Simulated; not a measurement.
# Collinear magnetic orders of hypothetical LiCo2O2, part 2 of 2

Does hypothetical LiCo2O2 prefer parallel or opposed moments?

Plane-wave spin-polarised DFT; first run at PBE with U = 3.5 eV on Co d; each input names its own settings.

So far, largest site moment (μB): step 4 (run 1 (ferro ++)) 2.29. The relaxed cell has a = 3.549, c = 10.412 Å (conventional setting).

In doubt: couplings from runs with rigid moments are approximate, which bears on exchange couplings and what follows from them.

## (5) Order 2, typed as antiferro +−

Level of this step: PBE with U = 3.5 eV on Co d; plane-wave spin-polarised DFT, collinear, default PAW files, self-consistent single point.

Now an order with opposed moments, at the same cutoff and smearing.

The shells start from the occupation matrices of the lowest run so far, in the hope that the orders share one orbital state.

Contents of input.yaml:

```yaml
crystal:
  lattice:
    - [-1.77442062, 1.77442062, 5.2061529]
    - [1.77442062, -1.77442062, 5.2061529]
    - [1.77442062, 1.77442062, -5.2061529]
  atoms:
    - { symbol: Li, position: [0.0, 0.0, 0.0] }
    - { symbol: Co, position: [0.75, 0.25, 0.5], spin: 3.0 }
    - { symbol: Co, position: [0.25, 0.75, 0.5], spin: -3.0 }
    - { symbol: O, position: [0.35568437, 0.35568437, 0.0] }
    - { symbol: O, position: [0.64431563, 0.64431563, 0.0] }
magnetization:
  spin_polarized: true
kpoints:
  mp_grid: { grid: [12, 12, 12] }
hamiltonian:
  xc: pbe
  hubbard:
    occupation_matrices:
      a1_more:
        matrix:
          - [0.9953, 0.0, 0.0, 0.0, 0.0]
          - [0.0, 0.9913, 0.0, 0.0, 0.0]
          - [0.0, 0.0, 0.9913, 0.0, 0.0]
          - [0.0, 0.0, 0.0, 0.9916, 0.0]
          - [0.0, 0.0, 0.0, 0.0, 0.9916]
      a1_less:
        matrix:
          - [0.9814, 0.0, 0.0, 0.0, 0.0]
          - [0.0, 0.2309, 0.0, 0.0, 0.0]
          - [0.0, 0.0, 0.2309, 0.0, 0.0]
          - [0.0, 0.0, 0.0, 0.1615, 0.0]
          - [0.0, 0.0, 0.0, 0.0, 0.9662]
      a2_more:
        matrix:
          - [0.9953, 0.0, 0.0, 0.0, 0.0]
          - [0.0, 0.9913, 0.0, 0.0, 0.0]
          - [0.0, 0.0, 0.9913, 0.0, 0.0]
          - [0.0, 0.0, 0.0, 0.9916, 0.0]
          - [0.0, 0.0, 0.0, 0.0, 0.9916]
      a2_less:
        matrix:
          - [0.9814, 0.0, 0.0, 0.0, 0.0]
          - [0.0, 0.2309, 0.0, 0.0, 0.0]
          - [0.0, 0.0, 0.2309, 0.0, 0.0]
          - [0.0, 0.0, 0.0, 0.1615, 0.0]
          - [0.0, 0.0, 0.0, 0.0, 0.9662]
    sites:
      - { site: 1, l: d, u_eff: 3.5, starting_ns: [{ spin: up, occupation_matrix: a1_more }, { spin: down, occupation_matrix: a1_less }] }
      - { site: 2, l: d, u_eff: 3.5, starting_ns: [{ spin: up, occupation_matrix: a2_less }, { spin: down, occupation_matrix: a2_more }] }
scf:
  occupations: { method: fermi_dirac, width: 0.1 }
  lower_state_search: "off"
checkpoint:
  write: ground.run
  compress: false
  write_wavefunctions: false
  write_every: 100000
```

Started as:

```
dft run input.yaml --threads 2 --pin off --max-ram 5120MiB --backend cpu --events-out ev --progress --plain --runs-dir out
```

Numbers of over 12 decimals in the logs are rounded to 6 here.

Log:

```text
[...]
Crystal: 5 atoms, lattice volume = 65.568 Å³
Basis set: ecut = 420 eV, 1297 PW (Γ), FFT grids on a1+a3, a2+a3, a3
Bands: 33, of which v1, the nominal top of the filled ones, is band 25 counted from 1 (24 counted from 0)
Symmetry: 8 space group operations
[...]
k-points: 163 of 1728 (time reversal used)
[...]
Starting moments: Σ|m| = 6 μB on 2 of 5 sites
Starting magnetic order: antiferromagnet; an inversion exchanges its spin sublattices: spin-degenerate at every k-point
[...]
SCF iter   1: F=—  HF=-11598.393550 eV  |F-HF|=—  |Δ(HF+E_count)|=         —  Δρ=3.04e-1 (↑3.04e-1 ↓3.04e-1)  dr2=1.54e2  dr2_m=1.75e1  M=-0.000 μB ∫|m|=1.496 μB  β_m=0.30  ethr=3.10e-3  ⟨swp⟩=5.1  Hψ=41102  notcnv=0  defer=232
[...]
SCF iter  20: F=-11586.092290 eV  HF=-11586.092290 eV  |F-HF|=3.93e-9  |Δ(HF+E_count)|=   1.41e-8  Δρ=2.33e-6 (↑1.59e-6 ↓2.33e-6)  dr2=5.95e-9  dr2_m=6.78e-10  M=-0.000 μB ∫|m|=4.927 μB  ethr=2.04e-10  ⟨swp⟩=2.0  Hψ=19950  notcnv=0
SCF 1 converged in 20 iterations: F = -11586.092290 eV  dr2 = 5.95e-9
[...]
SCF converged after 20 iterations
Magnetization: -0.0000 μB (24.5000 up, 24.5000 down)
Absolute magnetization: 4.9261 μB (∫|ρ↑−ρ↓|, with the PAW one-centre terms)
[...]
Per-site moments (μB) at R_I (Å): [(-1.3114519844653687e-7, 1.206527), (2.226474, 0.861275), (-2.226477, 0.861275), (-8.906961663390223e-8, 0.861275), (-8.906961610350089e-8, 0.861275)]
Free energy (F): -11586.092290 eV
[...]
Internal energy: -11586.012316 eV  (E = F + TS)
E sigma→0 (E₀):  -11586.052303 eV
Entropy (-TS):   -0.079974 eV (-15.995 meV/atom)
Fermi energy:    8.895564 eV
[...]
--- Specified on-site occupations, and those of the state reported ---
  electrons in the specified blocks: 15.0640 specified, 15.0091 found
  site 1 (l=d) ↓: largest change of an orbital's occupation 0.0290; electrons 2.5709 specified, 2.5720 found; spectral distance 0.0349
  site 2 (l=d) ↑: largest change of an orbital's occupation 0.0290; electrons 2.5709 specified, 2.5720 found; spectral distance 0.0349
[...]
Occupation matrices written to <dir>
```

It took 67 s on 2 threads of Arm Neoverse V1, shared host; peak memory 0.8 GiB; 2.2 min of CPU time.

Site moment by atom:

```tsv
atom	site moment (μB)
Li1	0.00
Co2	2.23
Co3	-2.23
O4	0.00
O5	0.00
```

The run ends antiferromagnetic, with moments up to 2.23 μB, 54.8 meV an atom above the first run in free energy.

## (6) Start 3: antiferro q=(1/2,1/2,1/2) +−−+

Wavevectors q are in fractions of the reciprocal vectors of the first cell as typed.

The shells start from the occupation matrices of the lowest run so far, in the hope that the orders share one orbital state.

The cell is doubled to 10 atoms to hold this order.

Contents of input.yaml:

```yaml
crystal:
  lattice:
    - [-3.54884124, 3.54884124, 10.4123058]
    - [0.0, 0.0, 10.4123058]
    - [0.0, 3.54884124, 0.0]
  atoms:
    - { symbol: Li, position: [0.0, 0.0, 0.0] }
    - { symbol: Li, position: [0.5, 0.0, 0.0] }
    - { symbol: Co, position: [0.0, 0.25, 0.5], spin: 3.0 }
    - { symbol: Co, position: [0.5, 0.25, 0.5], spin: -3.0 }
    - { symbol: Co, position: [0.5, 0.75, 0.5], spin: -3.0 }
    - { symbol: Co, position: [0.0, 0.75, 0.5], spin: 3.0 }
    - { symbol: O, position: [0.0, 0.35568437, 0.0] }
    - { symbol: O, position: [0.5, 0.35568437, 0.0] }
    - { symbol: O, position: [0.0, 0.64431563, 0.0] }
    - { symbol: O, position: [0.5, 0.64431563, 0.0] }
magnetization:
  spin_polarized: true
kpoints:
  mp_grid: { grid: [6, 12, 12] }
hamiltonian:
  xc: pbe
  hubbard:
    occupation_matrices:
      a1_more:
        matrix:
          - [0.9953, 0.0, 0.0, 0.0, 0.0]
          - [0.0, 0.9913, 0.0, 0.0, 0.0]
          - [0.0, 0.0, 0.9913, 0.0, 0.0]
          - [0.0, 0.0, 0.0, 0.9916, 0.0]
          - [0.0, 0.0, 0.0, 0.0, 0.9916]
      a1_less:
        matrix:
          - [0.9814, 0.0, 0.0, 0.0, 0.0]
          - [0.0, 0.2309, 0.0, 0.0, 0.0]
          - [0.0, 0.0, 0.2309, 0.0, 0.0]
          - [0.0, 0.0, 0.0, 0.1615, 0.0]
          - [0.0, 0.0, 0.0, 0.0, 0.9662]
      a2_more:
        matrix:
          - [0.9953, 0.0, 0.0, 0.0, 0.0]
          - [0.0, 0.9913, 0.0, 0.0, 0.0]
          - [0.0, 0.0, 0.9913, 0.0, 0.0]
          - [0.0, 0.0, 0.0, 0.9916, 0.0]
          - [0.0, 0.0, 0.0, 0.0, 0.9916]
      a2_less:
        matrix:
          - [0.9814, 0.0, 0.0, 0.0, 0.0]
          - [0.0, 0.2309, 0.0, 0.0, 0.0]
          - [0.0, 0.0, 0.2309, 0.0, 0.0]
          - [0.0, 0.0, 0.0, 0.1615, 0.0]
          - [0.0, 0.0, 0.0, 0.0, 0.9662]
    sites:
      - { site: 2, l: d, u_eff: 3.5, starting_ns: [{ spin: up, occupation_matrix: a1_more }, { spin: down, occupation_matrix: a1_less }] }
      - { site: 3, l: d, u_eff: 3.5, starting_ns: [{ spin: up, occupation_matrix: a1_less }, { spin: down, occupation_matrix: a1_more }] }
      - { site: 4, l: d, u_eff: 3.5, starting_ns: [{ spin: up, occupation_matrix: a2_less }, { spin: down, occupation_matrix: a2_more }] }
      - { site: 5, l: d, u_eff: 3.5, starting_ns: [{ spin: up, occupation_matrix: a2_more }, { spin: down, occupation_matrix: a2_less }] }
scf:
  occupations: { method: fermi_dirac, width: 0.1 }
  lower_state_search: "off"
checkpoint:
  write: ground.run
  compress: false
  write_wavefunctions: false
  write_every: 100000
```

Log:

```text
[...]
Crystal: 10 atoms, lattice volume = 131.135 Å³
Basis set: ecut = 420 eV, 2567 PW (Γ), FFT grids on a1−a2−a3, a2, a3
Bands: 66, of which v1, the nominal top of the filled ones, is band 49 counted from 1 (48 counted from 0)
Symmetry: 16 space group operations
[...]
k-points: 100 of 864
[...]
Starting moments: Σ|m| = 12 μB on 4 of 10 sites
[...]
Free energy (F): -23172.183385 eV
[...]
Internal energy: -23172.023005 eV  (E = F + TS)
E sigma→0 (E₀):  -23172.103195 eV
Entropy (-TS):   -0.160380 eV (-16.038 meV/atom)
Fermi energy:    8.894462 eV
[...]
--- Specified on-site occupations, and those of the state reported ---
  electrons in the specified blocks: 30.1280 specified, 30.0168 found
[...]
Occupation matrices written to <dir>
[key lines of the parts left out:]
SCF converged after 18 iterations
Magnetization: 0.0000 μB (49.0000 up, 49.0000 down)
```

The job ended after 54 s (2 threads; peak memory 1.4 GiB).

Site moment by atom:

```tsv
atom	site moment (μB)
Li1	0.00
Li2	0.00
Co3	2.23
Co4	-2.23
Co5	-2.23
Co6	2.23
O7	0.00
O8	0.00
O9	0.00
O10	0.00
```

The run ends antiferromagnetic, with moments up to 2.23 μB, 54.9 meV an atom above the first run in free energy.

## (7) Run 4 (antiferro q=(0,0,1/2) +−+−)

The density is converged from the given moments; the state reached depends on that start.

To compare like with like, the orbital state of the lowest run so far is carried over.

The cell is doubled to 10 atoms to hold this order.

This run holds the same structure in another cell (a 11.559 → 5.779 Å, b 10.412 → 5.779 Å, c 3.549 → 11.559 Å, α 90.0 → 144.2°, β 72.1 → 144.2°, γ 25.7 → 51.5°).

Contents of input.yaml:

```yaml
crystal:
  lattice:
    - [-1.77442062, 1.77442062, 5.2061529]
    - [1.77442062, -1.77442062, 5.2061529]
    - [3.54884124, 3.54884124, -10.4123058]
  atoms:
    - { symbol: Li, position: [0.0, 0.0, 0.0] }
    - { symbol: Li, position: [0.0, 0.0, 0.5] }
    - { symbol: Co, position: [0.75, 0.25, 0.25], spin: 3.0 }
    - { symbol: Co, position: [0.75, 0.25, 0.75], spin: -3.0 }
    - { symbol: Co, position: [0.25, 0.75, 0.25], spin: 3.0 }
    - { symbol: Co, position: [0.25, 0.75, 0.75], spin: -3.0 }
    - { symbol: O, position: [0.35568437, 0.35568437, 0.0] }
    - { symbol: O, position: [0.35568437, 0.35568437, 0.5] }
    - { symbol: O, position: [0.64431563, 0.64431563, 0.0] }
    - { symbol: O, position: [0.64431563, 0.64431563, 0.5] }
magnetization:
  spin_polarized: true
kpoints:
  mp_grid: { grid: [12, 12, 6] }
hamiltonian:
  xc: pbe
  hubbard:
    occupation_matrices:
      a1_more:
        matrix:
          - [0.9953, 0.0, 0.0, 0.0, 0.0]
          - [0.0, 0.9913, 0.0, 0.0, 0.0]
          - [0.0, 0.0, 0.9913, 0.0, 0.0]
          - [0.0, 0.0, 0.0, 0.9916, 0.0]
          - [0.0, 0.0, 0.0, 0.0, 0.9916]
      a1_less:
        matrix:
          - [0.9814, 0.0, 0.0, 0.0, 0.0]
          - [0.0, 0.2309, 0.0, 0.0, 0.0]
          - [0.0, 0.0, 0.2309, 0.0, 0.0]
          - [0.0, 0.0, 0.0, 0.1615, 0.0]
          - [0.0, 0.0, 0.0, 0.0, 0.9662]
      a2_more:
        matrix:
          - [0.9953, 0.0, 0.0, 0.0, 0.0]
          - [0.0, 0.9913, 0.0, 0.0, 0.0]
          - [0.0, 0.0, 0.9913, 0.0, 0.0]
          - [0.0, 0.0, 0.0, 0.9916, 0.0]
          - [0.0, 0.0, 0.0, 0.0, 0.9916]
      a2_less:
        matrix:
          - [0.9814, 0.0, 0.0, 0.0, 0.0]
          - [0.0, 0.2309, 0.0, 0.0, 0.0]
          - [0.0, 0.0, 0.2309, 0.0, 0.0]
          - [0.0, 0.0, 0.0, 0.1615, 0.0]
          - [0.0, 0.0, 0.0, 0.0, 0.9662]
    sites:
      - { site: 2, l: d, u_eff: 3.5, starting_ns: [{ spin: up, occupation_matrix: a1_more }, { spin: down, occupation_matrix: a1_less }] }
      - { site: 3, l: d, u_eff: 3.5, starting_ns: [{ spin: up, occupation_matrix: a1_less }, { spin: down, occupation_matrix: a1_more }] }
      - { site: 4, l: d, u_eff: 3.5, starting_ns: [{ spin: up, occupation_matrix: a2_more }, { spin: down, occupation_matrix: a2_less }] }
      - { site: 5, l: d, u_eff: 3.5, starting_ns: [{ spin: up, occupation_matrix: a2_less }, { spin: down, occupation_matrix: a2_more }] }
scf:
  occupations: { method: fermi_dirac, width: 0.1 }
  lower_state_search: "off"
checkpoint:
  write: ground.run
  compress: false
  write_wavefunctions: false
  write_every: 100000
```

Log:

```text
[...]
Crystal: 10 atoms, lattice volume = 131.135 Å³
Basis set: ecut = 420 eV, 2581 PW (Γ), FFT grids on a1+a2+a3, a2, −a1+a2
Bands: 66, of which v1, the nominal top of the filled ones, is band 49 counted from 1 (48 counted from 0)
Symmetry: 8 space group operations
[...]
k-points: 154 of 864
[...]
Starting moments: Σ|m| = 12 μB on 4 of 10 sites
[...]
Free energy (F): -23172.336048 eV
[...]
Internal energy: -23172.242774 eV  (E = F + TS)
E sigma→0 (E₀):  -23172.289411 eV
Entropy (-TS):   -0.093274 eV (-9.327 meV/atom)
Fermi energy:    8.760767 eV
[...]
--- Specified on-site occupations, and those of the state reported ---
  electrons in the specified blocks: 30.1280 specified, 30.0991 found
[...]
Occupation matrices written to <dir>
[key lines of the parts left out:]
SCF converged after 19 iterations
Magnetization: 0.0000 μB (49.0000 up, 49.0000 down)
```

Wall time 92 s (2 threads); peak memory 1.9 GiB.

The run ends antiferromagnetic, with moments up to 2.21 μB, 39.6 meV an atom above the first run in free energy.

## (8) Ranking

Lowest of the starts tried; no proof of the ground state. Ranking, by row:

```tsv
typed order	final state	order kept	energy over the lowest (meV an atom)	energy (meV a magnetic atom)	largest moment (μB)	net moment (μB a cell)	atoms
ferro ++	ferromagnetic	yes	0	0	2.287	5.236	5
antiferro q=(0,0,1/2) +-+-	antiferromagnetic	yes	39.65	99.11	2.211	0	10
antiferro +-	antiferromagnetic	yes	54.79	137	2.226	0	5
antiferro q=(1/2,1/2,1/2) +--+	antiferromagnetic	yes	54.91	137.3	2.227	0	10
```

## (9) Do the couplings give these energies?

Couplings from a run on the lowest state (rigid moments), for some of the shells:

```tsv
pair	distance (Å)	mean J (meV)	range within the shell (meV)
Co–Co	2.51	8.85	0
Co–Co	3.55	4.17	0
Co–Co	5.02	0.585	0
Co–Co	5.21	-0.122	0
Co–Co	5.61	-0.0895	0
Co–Co	5.78	-0.0767	0
Co–Co	6.30	-0.0155	0.047
Co–Co	7.10	-0.0622	0
```

With E = −Σ J e·e over ordered pairs, summed pair by pair out to 11.56 Å, the orders cost (meV a magnetic atom):

```tsv
typed order	self-consistent	from the couplings
ferro ++	0.0	0.0
antiferro q=(0,0,1/2) +-+-	99.1	66.7
antiferro +-	137.0	68.9
antiferro q=(1/2,1/2,1/2) +--+	137.3	68.2
```

## (10) Outcome

| Item | Value |
| --- | --- |
| lowest state found | ferromagnetic (typed ferro ++) |
| largest site moment in that state | 2.29 μB |
| net moment a cell in that state | 5.24 μB |
| next state | antiferromagnetic, 99.1 meV a magnetic atom higher |

In words: Of the runs that finished, the ferromagnetic state from the start «ferro ++» lies lowest, with moments up to 2.29 μB, 99 meV a magnetic atom below the next, an antiferromagnetic state. The moments on Co change by no more than 4 % between the orders, so they keep their size. A coupling run on the lowest state with moments reads a negative rotation (-3.7 meV a cell at q = (-0.50, -0.50, -0.50) of its cell, a point of a coarse mesh), so another order, collinear or not, may lie lower; for orders in the ranking the self-consistent energies outweigh this reading. The couplings rank the orders otherwise than the self-consistent runs; why was not tested. Over both relaxations the volume changed by +23.2 %. The shortest Co–Co distance went from 2.19 to 2.51 Å.

To bear in mind: Only free energies at a smearing of 0.1 eV are compared; with states at the Fermi level the differences shift at zero width. Only the starts of this study were tried; further patterns, canted and longer-period orders are not in the ranking. This state has no gap, for one spin at least. Whether the real crystal is a metal was not checked: correlation or a distortion that this level or cell lacks can open a gap in such compounds, and a U can create order in a metal. The compound is invented; its stability against other structures was not tested.

[Logs and program files are shortened in this print: banners, set-up blocks, solver, clock and traceback lines can be left out without a mark of their own.]

[Logs are printed without paths, hosts, clocks, repeated set-up lines and the standing remarks that a program may print on its own settings, such as how far it seeks lower states.]

[Hosts, paths, dates, database ids (printed as entryN), source tags and the programs' standing remarks are cut or masked in the printed files.]

[Where a cell is said to come from a database of computed structures, the database is the Materials Project.]
